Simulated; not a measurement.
**CrTe2: parallel and opposed starts**

Aim: find out whether CrTe2 carries moments, and which collinear order costs least.

Main program and level: unnamed code; PBE with U = 3.5 eV on Cr d; plane-wave spin-polarised DFT, collinear, PAW, self-consistent single point; PAW set soft_1.

Most raw output is cut from this account.

## Step 1: Starting point

The structure is trigonal, space group P-3m1 (No. 164). The conventional cell has a = 3.863 Å, b = 3.863 Å, c = 6.200 Å, α = 90.00°, β = 90.00°, γ = 120.00°. Cr has 6 Te at 2.71 Å nearest. Nearest to Te lie 3 Cr at 2.71 Å. Farther neighbours and most contacts between anions are not listed.

## Step 2: Order 1, typed as ferro +

The first start has every moment pointing the same way.

Contents of input.yaml:

```yaml
crystal:
  lattice:
    - [3.8632595901, 0.0, 0.0]
    - [-1.9316297951, 3.3456809465, 0.0]
    - [0.0, 0.0, 6.1995532122]
  atoms:
    - { symbol: Cr, position: [0.0, 0.0, 0.5], spin: 3.0 }
    - { symbol: Te, position: [0.33333333, 0.66666667, 0.25212453] }
    - { symbol: Te, position: [0.66666667, 0.33333333, 0.74787547] }
magnetization:
  spin_polarized: true
kpoints:
  mp_grid: { grid: [8, 8, 4] }
hamiltonian:
  xc: pbe
  hubbard:
    sites: [{ species: Cr, l: d, u_eff: 3.5 }]
    projectors: ortho-atomic
  pseudopotentials: { kind: paw, paw: { folder: soft_1 } }
scf:
  occupations: { method: fermi_dirac, width: 0.05 }
checkpoint:
  write: ground.run
  compress: false
  write_wavefunctions: false
  write_every: 100000
```

Started as:

```bash
dft run input.yaml --threads 4 --pin off --max-ram 8192MiB --backend cpu --events-out ev --progress --plain --runs-dir out
```

Run time: 60 s. Hardware: 4 threads of Arm Neoverse V1, shared host; peak memory 1.1 GiB; 3.9 min of CPU time.

Site moment by atom:

| atom | site moment (μB) |
| --- | --- |
| Cr1 | 3.34 |
| Te2 | -0.26 |
| Te3 | -0.26 |

The run ends ferromagnetic, with moments up to 3.34 μB.

## Step 3: Start 2: antiferro q=(0,1/2,0) +−

Wavevectors q are in fractions of the reciprocal vectors of the first cell as typed.

Opposed moments come next; the k mesh has the same density, so that energies compare.

To compare like with like, the orbital state of the lowest run so far is carried over.

This order needs a doubled cell of 6 atoms.

Contents of input.yaml:

```yaml
crystal:
  lattice:
    - [3.8632595901, 0.0, 0.0]
    - [-3.8632595902, 6.691361893, 0.0]
    - [0.0, 0.0, 6.1995532122]
  atoms:
    - { symbol: Cr, position: [0.0, 0.0, 0.5], spin: 3.0 }
    - { symbol: Cr, position: [0.0, 0.5, 0.5], spin: -3.0 }
    - { symbol: Te, position: [0.33333333, 0.333333335, 0.25212453] }
    - { symbol: Te, position: [0.33333333, 0.833333335, 0.25212453] }
    - { symbol: Te, position: [0.66666667, 0.166666665, 0.74787547] }
    - { symbol: Te, position: [0.66666667, 0.666666665, 0.74787547] }
magnetization:
  spin_polarized: true
kpoints:
  mp_grid: { grid: [8, 4, 4] }
hamiltonian:
  xc: pbe
  hubbard:
    occupation_matrices:
      a0_more:
        matrix:
          - [0.9782, 0.0, 0.0, 0.0, 0.0]
          - [0.0, 0.7838, 0.0, 0.0, 0.1279]
          - [0.0, 0.0, 0.7838, 0.1279, 0.0]
          - [0.0, 0.0, 0.1279, 0.8932, 0.0]
          - [0.0, 0.1279, 0.0, 0.0, 0.8932]
      a0_less:
        matrix:
          - [0.0527, 0.0, 0.0, 0.0, 0.0]
          - [0.0, 0.1872, 0.0, 0.0, -0.0929]
          - [0.0, 0.0, 0.1872, -0.0929, 0.0]
          - [0.0, 0.0, -0.0929, 0.1209, 0.0]
          - [0.0, -0.0929, 0.0, 0.0, 0.1209]
    sites:
      - { site: 0, l: d, u_eff: 3.5, starting_ns: [{ spin: up, occupation_matrix: a0_more }, { spin: down, occupation_matrix: a0_less }] }
      - { site: 1, l: d, u_eff: 3.5, starting_ns: [{ spin: up, occupation_matrix: a0_less }, { spin: down, occupation_matrix: a0_more }] }
    projectors: ortho-atomic
  pseudopotentials: { kind: paw, paw: { folder: soft_1 } }
scf:
  occupations: { method: fermi_dirac, width: 0.05 }
  lower_state_search: "off"
checkpoint:
  write: ground.run
  compress: false
  write_wavefunctions: false
  write_every: 100000
```

The job ended after 9.3 s (4 threads; peak memory 0.97 GiB).

Site moment by atom:

| atom | site moment (μB) |
| --- | --- |
| Cr1 | 3.32 |
| Cr2 | -3.32 |
| Te3 | 0.07 |
| Te4 | -0.07 |
| Te5 | -0.07 |
| Te6 | 0.07 |

The run ends antiferromagnetic, with moments up to 3.32 μB, 28.4 meV an atom above the first run in free energy.

## Step 4: Start 3: antiferro q=(0,0,1/2) +−

A self-consistent run from these starting moments shows which magnetic state they lead to.

To compare like with like, the orbital state of the lowest run so far is carried over.

This order needs a doubled cell of 6 atoms.

This run holds the same structure in another cell (b 7.727 → 3.863 Å, c 6.200 → 12.399 Å).

input.yaml, the sections that differ from step 3:

```yaml
crystal:
  lattice:
    - [3.8632595901, 0.0, 0.0]
    - [-1.9316297951, 3.3456809465, 0.0]
    - [0.0, 0.0, 12.3991064244]
  atoms:
    - { symbol: Cr, position: [0.0, 0.0, 0.25], spin: 3.0 }
    - { symbol: Cr, position: [0.0, 0.0, 0.75], spin: -3.0 }
    - { symbol: Te, position: [0.33333333, 0.66666667, 0.126062265] }
    - { symbol: Te, position: [0.33333333, 0.66666667, 0.626062265] }
    - { symbol: Te, position: [0.66666667, 0.33333333, 0.373937735] }
    - { symbol: Te, position: [0.66666667, 0.33333333, 0.873937735] }
kpoints:
  mp_grid: { grid: [8, 8, 2] }
# magnetization, hamiltonian, scf, checkpoint: as in step 3
```

The job ended after 3.8 s (4 threads; peak memory 0.7 GiB).

Site moment by atom:

| atom | site moment (μB) |
| --- | --- |
| Cr1 | 3.40 |
| Cr2 | -3.40 |
| Te3 | -0.26 |
| Te4 | 0.26 |
| Te5 | -0.26 |
| Te6 | 0.26 |

The run ends antiferromagnetic, with moments up to 3.40 μB, 12.8 meV an atom below the first run in free energy.

## Step 5: Order 4, typed as ferro +

The density is converged from the given moments; the state reached depends on that start.

An open shell under U can end in several orbital states, so this order is run again from the occupation matrices of the lowest run so far.

Contents of input.yaml:

```yaml
crystal:
  lattice:
    - [3.8632595901, 0.0, 0.0]
    - [-1.9316297951, 3.3456809465, 0.0]
    - [0.0, 0.0, 6.1995532122]
  atoms:
    - { symbol: Cr, position: [0.0, 0.0, 0.5], spin: 3.0 }
    - { symbol: Te, position: [0.33333333, 0.66666667, 0.25212453] }
    - { symbol: Te, position: [0.66666667, 0.33333333, 0.74787547] }
magnetization:
  spin_polarized: true
kpoints:
  mp_grid: { grid: [8, 8, 4] }
hamiltonian:
  xc: pbe
  hubbard:
    occupation_matrices:
      a0_more:
        matrix:
          - [0.9786, 0.0, 0.0, 0.0, 0.0]
          - [0.0, 0.7948, 0.0, 0.0, 0.12]
          - [0.0, 0.0, 0.7948, 0.12, 0.0]
          - [0.0, 0.0, 0.12, 0.8971, 0.0]
          - [0.0, 0.12, 0.0, 0.0, 0.8971]
      a0_less:
        matrix:
          - [0.0497, 0.0, 0.0, 0.0, 0.0]
          - [0.0, 0.1791, 0.0, 0.0, -0.0858]
          - [0.0, 0.0, 0.1791, -0.0858, 0.0]
          - [0.0, 0.0, -0.0858, 0.1127, 0.0]
          - [0.0, -0.0858, 0.0, 0.0, 0.1127]
    sites:
      - { site: 0, l: d, u_eff: 3.5, starting_ns: [{ spin: up, occupation_matrix: a0_more }, { spin: down, occupation_matrix: a0_less }] }
    projectors: ortho-atomic
  pseudopotentials: { kind: paw, paw: { folder: soft_1 } }
scf:
  occupations: { method: fermi_dirac, width: 0.05 }
  lower_state_search: "off"
checkpoint:
  write: ground.run
  compress: false
  write_wavefunctions: false
  write_every: 100000
```

Run time: 2.8 s. Hardware: 4 threads; peak memory 0.45 GiB; 10 s of CPU time.

The run ends ferromagnetic, with moments up to 3.34 μB.

It ends on the same state as the earlier run of this order.

## Step 6: Start 5: antiferro q=(0,1/2,0) +−

An open shell under U can end in several orbital states, so this order is run again from the occupation matrices of the lowest run so far.

input.yaml: that of step 5 with these lines changed.

```diff
@@ -3,3 +3,3 @@
     - [3.8632595901, 0.0, 0.0]
-    - [-1.9316297951, 3.3456809465, 0.0]
+    - [-3.8632595902, 6.691361893, 0.0]
     - [0.0, 0.0, 6.1995532122]
@@ -7,4 +7,7 @@
     - { symbol: Cr, position: [0.0, 0.0, 0.5], spin: 3.0 }
-    - { symbol: Te, position: [0.33333333, 0.66666667, 0.25212453] }
-    - { symbol: Te, position: [0.66666667, 0.33333333, 0.74787547] }
+    - { symbol: Cr, position: [0.0, 0.5, 0.5], spin: -3.0 }
+    - { symbol: Te, position: [0.33333333, 0.333333335, 0.25212453] }
+    - { symbol: Te, position: [0.33333333, 0.833333335, 0.25212453] }
+    - { symbol: Te, position: [0.66666667, 0.166666665, 0.74787547] }
+    - { symbol: Te, position: [0.66666667, 0.666666665, 0.74787547] }
 magnetization:
@@ -12,3 +15,3 @@
 kpoints:
-  mp_grid: { grid: [8, 8, 4] }
+  mp_grid: { grid: [8, 4, 4] }
 hamiltonian:
@@ -33,2 +36,3 @@
       - { site: 0, l: d, u_eff: 3.5, starting_ns: [{ spin: up, occupation_matrix: a0_more }, { spin: down, occupation_matrix: a0_less }] }
+      - { site: 1, l: d, u_eff: 3.5, starting_ns: [{ spin: up, occupation_matrix: a0_less }, { spin: down, occupation_matrix: a0_more }] }
     projectors: ortho-atomic
```

It took 9.1 s on 4 threads; peak memory 0.97 GiB; 35 s of CPU time.

The run ends antiferromagnetic, with moments up to 3.32 μB, 28.4 meV an atom above the first run in free energy.

It ends on the same state as the earlier run of this order.

## Step 7: Energies of the orders

Lowest of the starts tried; no proof of the ground state. Ranking, by row:

| typed order | final state | order kept | energy over the lowest (meV an atom) | energy (meV a magnetic atom) | largest moment (μB) | net moment (μB a cell) | atoms |
| --- | --- | --- | --- | --- | --- | --- | --- |
| antiferro q=(0,0,1/2) +- | antiferromagnetic | yes | 0 | 0 | 3.399 | 0 | 6 |
| ferro + | ferromagnetic | yes | 12.84 | 38.51 | 3.339 | 2.764 | 3 |
| antiferro q=(0,1/2,0) +- | antiferromagnetic | yes | 41.23 | 123.7 | 3.316 | 0 | 6 |

## Step 8: Check by the couplings

Couplings from a run on the lowest state (constrained moments), the nearest shells, then any above a tenth of the largest J:

| pair | distance (Å) | mean J (meV) | range within the shell (meV) |
| --- | --- | --- | --- |
| Cr–Cr | 3.86 | 12.6 | 0 |
| Cr–Cr | 6.20 | 1.38 | 0 |
| Cr–Cr | 6.69 | 1.37 | 0 |
| Cr–Cr | 7.30 | 0.0756 | 0 |
| Cr–Cr | 7.73 | -0.583 | 0 |
| Cr–Cr | 9.12 | -1.04 | 1.8 |
| Cr–Cr | 9.91 | -0.174 | 0 |
| Cr–Cr | 10.22 | -0.502 | 0 |

With E = −Σ J e·e over ordered pairs, summed pair by pair out to 11.59 Å, the orders cost (meV a magnetic atom):

| typed order | self-consistent | from the couplings |
| --- | --- | --- |
| antiferro q=(0,0,1/2) +- | 0.0 | 0.0 |
| ferro + | 38.5 | 21.9 |
| antiferro q=(0,1/2,0) +- | 123.7 | 108.9 |

## Step 9: Summary of results

| Quantity | Value |
| --- | --- |
| lowest state found | antiferromagnetic (typed antiferro q=(0,0,1/2) +−) |
| largest site moment in that state | 3.40 μB |
| net moment a cell in that state | 0 μB |
| next state | ferromagnetic, 38.5 meV a magnetic atom higher |

**Reading.** Of the runs that finished, the antiferromagnetic state from the start «antiferro q=(0,0,1/2) +−» lies lowest, with moments up to 3.40 μB, 39 meV a magnetic atom below the next, a ferromagnetic state. The moments on Cr change by no more than 3 % between the orders, so they keep their size. The couplings rank the orders as the self-consistent runs do; the largest miss is 16.6 meV, on an order at 38.5 meV.

To bear in mind: Only free energies at a smearing of 0.05 eV are compared; with states at the Fermi level the differences shift at zero width. Only 3 distinct collinear end states were compared; further patterns, canted and longer-period orders are not in the ranking. The cell is a computed entry of a database, at its computed volume; whether it is the phase that this substance takes at low temperature was not checked, so the results belong to this structure alone. The program's own search for lower states was off in the run that this rests on. This state has no gap, for one spin at least. Whether the real crystal is a metal was not checked: correlation or a distortion that this level or cell lacks can open a gap in such compounds, and a U can create order in a metal.

[Logs and program files are shortened in this print: banners, set-up blocks, solver, clock and traceback lines can be left out without a mark of their own.]

[Logs are printed without paths, hosts, clocks, repeated set-up lines and the standing remarks that a program may print on its own settings, such as how far it seeks lower states.]

[Hosts, paths, dates, database ids (printed as entryN), source tags and the programs' standing remarks are cut or masked in the printed files.]

[Where a cell is said to come from a database of computed structures, the database is the Materials Project.]
